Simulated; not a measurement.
# Irreducible k-points of hexagonal boron nitride on a Γ-centred 12×12×4 mesh

## What is wanted

Layered hexagonal boron nitride serves as an insulating substrate and encapsulation for two-dimensional devices, and band calculations on it are often repeated for many geometries. The cost of a ground-state run is close to proportional to the number of k-points at which the electronic problem is solved. Symmetry makes many points of the mesh equivalent, so the number to budget for is the number of inequivalent ones. This memo finds it for a Γ-centred 12×12×4 mesh on the four-atom cell, first by a rough division and then exactly.

## Which points are equivalent

If $R$ is a point operation of the crystal, the band energies obey

$$E_n(R\mathbf k)=E_n(\mathbf k).$$

In a non-magnetic crystal, time reversal adds

$$E_n(-\mathbf k)=E_n(\mathbf k).$$

The group $G$ that acts on the mesh is therefore the point group with inversion added, the Laue group. Space group P6₃/mmc already contains inversion, so here time reversal adds nothing. The screw axes and glide planes act on $\mathbf k$ like their point parts, because a fractional translation leaves the wavevector of a Bloch function unchanged. It multiplies the function by a phase and shifts its lattice-periodic part, neither of which alters $\mathbf k$.

Points that differ by a reciprocal-lattice vector are the same point, which is written $\equiv$ below. The mesh must also be mapped onto itself by every operation. This one is, since it is centred on Γ and has equal divisions along the two in-plane vectors.

| quantity | symbol | value | unit | origin |
| --- | --- | --- | --- | --- |
| divisions along reciprocal vector 1 | $n_1$ | 12 | – | setting of the run |
| divisions along reciprocal vector 2 | $n_2$ | 12 | – | setting of the run |
| divisions along reciprocal vector 3 | $n_3$ | 4 | – | setting of the run |
| order of the point group | $∣P∣$ | 24 | – | from the space group |
| order of the group acting on k (point group with k → −k added) | $∣G∣$ | 24 | – | from the space group |
| mesh points with k ≡ −k | $F(I)$ | 8 | – | 2 for each even division and 1 for each odd one, multiplied |

## The rough division

The mesh contains

$$N=n_1n_2n_3=12\times12\times4=576$$

points. A point in general position has $|G|$ distinct images. If every point were of this kind, the count would be

$$\frac{N}{|G|}=\frac{576}{24}=24.0.$$

No point can have more than $|G|$ images, so this is a lower bound. Points on axes and mirror planes have fewer, and so do points on zone faces that an operation returns to themselves modulo a reciprocal-lattice vector.

## The exact count

Count all pairs $(R,\mathbf k)$ with $R\mathbf k\equiv\mathbf k$. In a set of equivalent points, the number of points times the number of operations that fix any one of them equals $|G|$. Each set thus contributes exactly $|G|$ pairs, whatever its size. This is Burnside's lemma:

$$N_{irr}=\frac{1}{|G|}\sum_R F(R),$$

where $F(R)$ is the number of mesh points that $R$ leaves in place.

To find $F$, write a mesh point as $(m_1/12,\,m_2/12,\,m_3/4)$ with integer $m_i$. Every operation of this group acts separately on the in-plane pair and on $m_3$, so $F$ is a product of two factors.

- **Along the axis:** if $m_3$ is kept, all 4 values are fixed. If its sign is reversed, only $m_3=0$ and $2$ are fixed, which gives 2.
- **In the plane, reflection:** a typical case exchanges $m_1$ and $m_2$ and fixes the 12 points with $m_1=m_2$.
- **In the plane, half turn:** both $2m_1$ and $2m_2$ must be multiples of 12, which gives 4 points.
- **In the plane, third of a turn:** with the reciprocal vectors at 60°, the pair becomes $(-m_1-m_2,\,m_1)$. It is fixed for $m_1=m_2=0$, 4 or 8, which gives 3 points.
- **In the plane, sixth of a turn:** only the origin is fixed.

The horizontal mirror, for example, keeps the whole in-plane mesh and reverses $m_3$, so it fixes $12\times12\times2=288$ points. A twofold rotation about an in-plane axis acts as a reflection in the plane and reverses $m_3$, so it fixes $12\times2=24$.

operations of G on this mesh, gathered by kind and by the number of mesh points that each leaves in place (from the rotation matrices in the basis of the cell: F counts the solutions of (Rᵀ − 1)k = integer vector on the mesh):

| kind of operation | number of operations | fixed points F of each | product |
| --- | --- | --- | --- |
| identity | 1 | 576 | 576 |
| mirror | 1 | 288 | 288 |
| mirror | 6 | 48 | 288 |
| twofold rotation | 6 | 24 | 144 |
| twofold rotation | 1 | 16 | 16 |
| threefold rotation | 2 | 12 | 24 |
| inversion | 1 | 8 | 8 |
| sixfold rotoinversion | 2 | 6 | 12 |
| sixfold rotation | 2 | 4 | 8 |
| threefold rotoinversion | 2 | 2 | 4 |

Adding the last column gives

$$\sum_R F(R)=1368,$$

and hence

$$N_{irr}=\frac{1368}{24}=57.$$

The saving against the full mesh is

$$\frac{N}{N_{irr}}=\frac{576}{57}=10.1,$$

which is a share

$$\eta=\frac{10.1}{24}=0.42$$

of the ideal factor $|G|$.

If the atoms are displaced so that only time reversal remains, $\mathbf k$ pairs with $-\mathbf k$, except at the $F(I)$ points that are their own partners:

$$N_{TR}=\frac{N+F(I)}{2}=\frac{576+8}{2}=292.$$

## Comparison with the program

The reference is the number of points to which a plane-wave density-functional program reduced the same mesh. It is a count made from the symmetry and the mesh, so the functional and the cutoff don't enter, and nothing short of exact equality would do.

| quantity | this estimate | held against | unit | estimate less reference |
| --- | --- | --- | --- | --- |
| irreducible k-points, against the number that the program reduced the mesh to | 57 | 57 (a) | – | 0 |
| rough estimate, against the same number | 24.0 | 57 (a) | – | −33.0 (−58 %) |

(a) Full calculation: unnamed code, DFT, PBE, plane waves, PAW; PAW set soft_1.

The exact count agrees. The program also found 24 symmetry operations in the diffraction geometry, the number on which the count rests. The equality of the counts alone would not prove this, because time reversal can stand in for a missing inversion.

The rough division is too low by 33 points, and the table of operations accounts for all of them. The seven mirrors together contribute $288+288=576$ to the sum, which adds 24 points after division by $|G|$. The remaining operations other than the identity add the other 9.

The horizontal mirror weighs so much because the mesh has only four layers along the axis and two of them are fixed by it. Its share $F/N$ is $2/n_3$ for even $n_3$, whereas each vertical mirror has a share $1/n_1$. Refining the mesh only in the plane would therefore bring the saving towards two thirds of $|G|$. The full factor is approached only when the divisions along the axis grow as well.

## Answer and its doubt

**The mesh has 57 inequivalent k-points; the rough division gives 24.** A budget based on the rough figure would be too small by more than half. The exact count carries no numerical uncertainty, but it holds only while the symmetry does:

- Equal strain in both in-plane directions, or compression along the stacking axis, keeps all 24 operations and the same count.
- A uniform electric field along the stacking axis removes inversion from the crystal, but time reversal restores it for $\mathbf k$, so the count again stays the same.
- A general displacement of the atoms or a general shear can raise the count to 292, about five times the cost.
- Magnetic order that also removes the equivalence of $\mathbf k$ and $-\mathbf k$ can raise it to the full 576.

For a modified structure, the step to repeat is the determination of its point group, followed by the same sum over operations. To turn the count into hours, one run should be timed on the machine to be used and scaled by the ratio of the counts.

## A neighbouring quantity

The number of inequivalent phonon wavevectors on a mesh follows from the same law, because phonon frequencies obey the same two symmetry relations. Comparing that number with the list a phonon program produces can reveal a loss of symmetry in the structure passed to it, except for a lost inversion that time reversal makes good. Too long a list would point to operations lost through rounded coordinates or too strict a tolerance.

Measured cost: 8.5 s on 1 × NVIDIA H100 80GB HBM3 (shared by up to 6 runs) with 3 threads of AMD EPYC 7R13 (Zen 3), shared host (SCF and bands, PBE, BN, 4 atoms, k-mesh 12×12×4, cutoff 420 eV).

[Starting structures of one or more of these runs were taken from the Crystallography Open Database.]
